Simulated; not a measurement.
# Charge state 0 of Sc_i (6-fold void) in MgSc2S4 (Fd-3m), part 2 of 2

Wanted: the geometry of Sc_i (6-fold void) at charge 0 in MgSc2S4 (Fd-3m), and the states that it brings. We take a cell of 56 host atoms with 1 Sc put in.

Plane-wave PAW DFT, PBEsol; relaxation and single points of a defect supercell.

So far: Set-up; Relaxing the atoms, PBEsol.

## Step 3: Levels and charges at this geometry

Level of this step: plane-wave PAW DFT, PBEsol; single point of a neutral defect supercell on the structure relaxed with PBEsol.

The relaxed structure is kept and the sampling changed to a 2×2×2 shifted mesh. This run also reports how far each state near the gap is spread, and the spin density at the nuclei.

The sampling is now a 2×2×2 shifted mesh.

q0_M1.point/input.yaml reads:

```yaml
crystal:
  checkpoint: "../q0_M1.relax.run"
  host: checkpoint
basis:
  ecutwfc: 420
  xc_grid: 2
hamiltonian:
  xc: pbesol
kpoints:
  mp_grid: { grid: [2, 2, 2], shift: [0.5, 0.5, 0.5] }
magnetization:
  spin_polarized: true
  initial_magnetization: 1
  spin_locking: { lock_magnetization: hard }
scf:
  occupations: { method: fermi_dirac, width: 0.01 }
  max_iter: 80
output:
  forces: true
  eigenvalues: true
  charged_corrections:
    epsilon: 6.61
    static_epsilon: 15.67
    defect_position: [0.25, 0.25, 0.007651]
  eigenstates: { localisation: true }
  populations: true
  efg: {}
checkpoint:
  read: "../q0_M1.relax.run"
  write: "../q0_M1.point.run"
  compress: false
  write_wavefunctions: false
  write_every: 100000
```

Command:

```sh
$ dft run input.yaml --threads 4 --pin off --max-ram 14131MiB --backend cpu --events-out ev --progress --plain --runs-dir out
```

Numbers of over 12 decimals in the logs are rounded to 6 here.

What it wrote:

```text
[...]
crystal.checkpoint: the structure is that of <dir>, a `relax` run, at its step 38: its result, under pbesol at a charge of 0 e; 57 atoms read, 0 with a starting moment; crystal.structure_sha256 for this input is
[...]
Crystal: 57 atoms, lattice volume = 1184.527 Å³
Basis set: ecut = 420 eV, 23031 PW (Γ), exchange–correlation on 144×144×144 points (8 copies of the dense FFT grid, shifted against one another)
Bands: 287, of which v1, the nominal top of the filled ones, is band 230 counted from 1 (229 counted from 0)
Symmetry: 1 space group operations
[...]
k-points: 4 of 8 (time reversal used)
[...]
Stability of the state it starts from, as read at its close in the collinear treatment: not read negative (Ritz values of 1 − χ₀K, real part plus size of imaginary part, from 1.1 to 1.2, by its mixing steps under no symmetry); [...]
Starting moments: Σ|m| = 1 μB on 57 of 57 sites; this step starts from the density that it was given
[...]
iter 1 solved again at ethr=2.23e-6 eV; its pass at ethr=3.10e-3 eV (dr2=1.02e-2 eV) is discarded
[...]
SCF iter  12: F=-79609.277881 eV  HF=-79609.277881 eV  |F-HF|=1.44e-9  |Δ(HF+E_count)|=   1.28e-9  Δρ=2.31e-7 (↑2.31e-7 ↓1.30e-7)  dr2=2.16e-9  dr2_m=1.89e-10  M=1.000 μB ∫|m|=1.089 μB  ethr=1.12e-12  ⟨swp⟩=2.0  Hψ=4100  notcnv=0
SCF 1 converged in 12 iterations: F = -79609.277881 eV  dr2 = 2.16e-9
[...]
SCF converged after 12 iterations
[...]
Magnetization: 1.0000 μB (230.0000 up, 229.0000 down)
Absolute magnetization: 1.0886 μB (∫|ρ↑−ρ↓|, with the PAW one-centre terms)
[...]
Per-site moments (μB) at R_I (Å): [(0.000692184, 1.005577), (0.000751127, 1.003722), (-0.000115846, 0.953745), [... 54 left out ...]
Free energy (F): -79609.277881 eV
[...]
Internal energy: -79609.274643 eV  (E = F + TS)
E sigma→0 (E₀):  -79609.276262 eV
Entropy (-TS):   -0.003239 eV (-0.057 meV/atom)
Fermi energy:    8.015608 (↑ 8.015946, ↓ 7.997253) eV
[...]
--- Forces (eV/Å), atoms counted from 1 ---
  atom   1  Mg     0.00050821     0.00007995    -0.00101494
  atom   2  Mg     0.00816200     0.00671921     0.00325308
  [... 1 atom left out ...]
  atom   4  Mg    -0.01214032    -0.01057838    -0.00596936
  atom   5  Mg     0.00817619     0.00377610     0.00680300
  [... 11 atoms left out ...]
  atom  17  Sc    -0.02640611     0.00801126    -0.01198692
  [... 3 atoms left out ...]
  atom  21  Sc     0.01557382    -0.02353432    -0.00873370
  [... 3 atoms left out ...]
  atom  25  S      0.00691990    -0.01094392    -0.00615197
  [... 3 atoms left out ...]
  atom  29  S      0.00790249    -0.00430518    -0.02574212
  [... 19 atoms left out ...]
  atom  49  S     -0.02528327    -0.02120392     0.01387019
  [... 3 atoms left out ...]
  atom  53  S     -0.00101906     0.00159889     0.00487739
  [... 3 atoms left out ...]
  atom  57  Sc     0.01520732     0.01944501     0.01714143
  max |Σ_I F_I| component: 1.37e-5 eV/Å
--- PAW observables at the nuclei: V_zz in 10²¹ V/m², potentials from the cell's mean, atoms counted from 1 ---
  atom   1  Mg V_zz =    +0.191482   η = 0.2287   by run symmetry: allowed
            electrostatic potential = -1101.008133 V   contact ρ = 7763.603861 e/Å³   contact ρ_s (e/Å³): all electrons +0.028816, valence +0.028469
  [... 4 lines on atoms farther from the defect left out ...]
  atom   4  Mg V_zz =    -2.510048   η = 0.0352   by run symmetry: allowed
[...]
atom   5  Mg V_zz =    -0.449102   η = 0.8243   by run symmetry: allowed
[...]
atom  17  Sc V_zz =    +2.733305   η = 0.2832   by run symmetry: allowed
[...]
atom  21  Sc V_zz =    -0.463184   η = 0.8721   by run symmetry: allowed
[...]
atom  25  S  V_zz =    -2.142776   η = 0.9006   by run symmetry: allowed
[...]
atom  29  S  V_zz =    +3.178860   η = 0.7383   by run symmetry: allowed
[...]
atom  49  S  V_zz =    +1.714469   η = 0.1608   by run symmetry: allowed
[...]
atom  53  S  V_zz =    +0.744982   η = 0.5758   by run symmetry: allowed
[...]
atom  57  Sc V_zz =    -0.762369   η = 0.6077   by run symmetry: allowed
[...]
--- Band table (eV; the first three rows and the last of 8) ---
[...]
[... further k-points left out ...]
--- Löwdin populations: 57 sites ---
  site symbol       q [e]    m [muB]
     0     Mg      8.5711     0.0015
     1     Mg      8.5700     0.0016
  [... 1 atom left out ...]
     3     Mg      8.5487     0.0000
     4     Mg      8.5488     0.0011
  [... 11 atoms left out ...]
    16     Sc     10.2414     0.0987
  [... 3 atoms left out ...]
    20     Sc     10.2251     0.0500
  [... 3 atoms left out ...]
    24      S      6.6091    -0.0028
  [... 3 atoms left out ...]
    28      S      6.6557    -0.0024
  [... 19 atoms left out ...]
    48      S      6.7005    -0.0015
  [... 3 atoms left out ...]
    52      S      6.4815     0.0003
  [... 3 atoms left out ...]
    56     Sc     10.3957     0.1633
  spilling = 0.005404 (of n_electrons = 459.000000)
```

It took 4.7 min on 4 threads of Arm Neoverse V1, shared host; peak memory 6.4 GiB; 18 min of CPU time.

Under PBEsol at a 2×2×2 shifted mesh the largest force component on this structure is 0.05 eV/Å.

States next to the filling edge at the first k-point, on the run's own zero (eigenstates.tsv). The participation number counts the atoms that a state is spread over, of 57; bands count from 0.

| spin | band | energy (eV) | occupation | participation | largest share on | share |
| --- | --- | --- | --- | --- | --- | --- |
| down | 223 | 5.652 | 1.00 | 34.7 | S37 | 0.05 |
| down | 224 | 5.733 | 1.00 | 31.0 | S31 | 0.05 |
| down | 225 | 5.765 | 1.00 | 30.6 | S31 | 0.08 |
| down | 226 | 6.005 | 1.00 | 35.4 | S32 | 0.05 |
| down | 227 | 6.065 | 1.00 | 29.8 | S32 | 0.06 |
| down | 228 | 7.925 | 1.00 | 25.2 | Sc57 | 0.12 |
| down | 229 | 8.080 | 0.00 | 26.3 | Sc57 | 0.09 |
| down | 230 | 8.085 | 0.00 | 25.6 | Sc57 | 0.08 |
| down | 231 | 8.338 | 0.00 | 28.7 | Sc16 | 0.08 |
| down | 232 | 8.348 | 0.00 | 27.4 | Sc16 | 0.08 |
| down | 233 | 8.359 | 0.00 | 30.5 | Sc16 | 0.07 |
| up | 224 | 5.728 | 1.00 | 31.1 | S31 | 0.05 |
| up | 225 | 5.760 | 1.00 | 30.7 | S31 | 0.08 |
| up | 226 | 6.001 | 1.00 | 35.5 | S32 | 0.05 |
| up | 227 | 6.062 | 1.00 | 29.7 | S32 | 0.06 |
| up | 228 | 7.885 | 1.00 | 22.9 | Sc57 | 0.13 |
| up | 229 | 7.973 | 0.99 | 23.0 | Sc57 | 0.10 |
| up | 230 | 8.051 | 0.03 | 23.9 | Sc57 | 0.09 |
| up | 231 | 8.312 | 0.00 | 31.3 | Sc16 | 0.06 |
| up | 232 | 8.322 | 0.00 | 24.2 | Sc16 | 0.09 |
| up | 233 | 8.333 | 0.00 | 29.6 | Sc16 | 0.08 |
| up | 234 | 8.628 | 0.00 | 26.1 | Sc24 | 0.07 |

Löwdin populations of the atoms near the centre, and their excess over far atoms of the same element, which can also hold differences between inequivalent host sites (the log counts sites from 0):

| atom | distance from the centre (Å) | electrons | excess |
| --- | --- | --- | --- |
| Sc57 | 2.07 | 10.396 | 0.192 |
| S25 | 2.20 | 6.609 | -0.100 |
| S29 | 2.23 | 6.656 | -0.053 |
| S53 | 2.29 | 6.481 | -0.227 |
| Sc17 | 2.35 | 10.241 | 0.037 |
| S49 | 2.35 | 6.700 | -0.008 |
| Sc21 | 2.37 | 10.225 | 0.021 |
| Mg1 | 3.72 | 8.571 | 0.000 |

The largest moments in the atoms' spheres: Sc57 0.09, Sc13 0.06, Sc17 0.06, Sc18 0.05, Sc14 0.05, Sc15 0.04 μB.

Isotropic hyperfine couplings from the contact spin densities (Fermi contact term with core polarisation, no dipolar part), the largest:

| atom | isotope | distance from the centre (Å) | contact spin density (e/Å³) | A (MHz) |
| --- | --- | --- | --- | --- |
| Sc57 | 45Sc | 2.07 | -0.0837 | -13.5 |
| Sc13 | 45Sc | 4.47 | -0.0429 | -6.9 |
| Sc14 | 45Sc | 4.35 | -0.0413 | -6.7 |
| Sc17 | 45Sc | 2.35 | -0.0253 | -4.1 |
| Sc18 | 45Sc | 5.68 | -0.0222 | -3.6 |
| Sc21 | 45Sc | 2.37 | -0.0217 | -3.5 |
| Sc10 | 45Sc | 4.34 | -0.0204 | -3.3 |
| S25 | 33S | 2.20 | -0.0495 | -2.5 |
| S41 | 33S | 4.30 | -0.0487 | -2.5 |
| S29 | 33S | 2.23 | -0.0455 | -2.3 |

## Step 4: Summary of results

| Property | Result |
| --- | --- |
| charge | 0 |
| total moment | 1.00 μB, locked in the input |
| energy gained in the first finished relaxation of this state as set up | 5.71 eV, from the start as set up |
| largest displacement from the places given at the start | 2.07 Å |
| neighbours of Sc57 | S 2.51, S 2.57, S 2.58, S 2.70, S 2.72, S 2.76 Å |
| states at the filling edge | filled in part |

In words: At charge 0 the cell relaxes by 5.71 eV from its start (a figure that depends in part on that start) in its first finished relaxation; after the last one (PBEsol) atoms stand up to 2.07 Å from the places given at the start. The energy fell by 5.713 eV from the randomly displaced start; against the sites as typed, Sc57 ends farthest off, by 2.07 Å, once the mean shift is taken out. Sc57 ends 2.07 Å from where it was put, so the defect's name tells the start alone. Under PBEsol at a 2×2×2 shifted mesh, some levels at the filling edge are filled in part, under a smearing of 0.01 eV. Under PBEsol the spin or a carrier reads as spread out; as far as it is, those hyperfine couplings shrink as the cell grows and aren't those of a centre alone. Keep in mind: PBEsol makes the gap too small and tends to spread out bound carriers.

[Logs are printed without paths, hosts, clocks, repeated set-up lines and the standing remarks that a program may print on its own settings, such as how far it seeks lower states.]

[Hosts, paths, dates, database ids (printed as entryN), source tags and the programs' standing remarks are cut or masked in the printed files.]

[A defect's name tells the site on which it was built; relaxed atoms can leave that site.]

[For some hosts the program warned that the k-mesh of the response run may be too coarse for force constants and the static dielectric constant; such warnings are not shown here.]
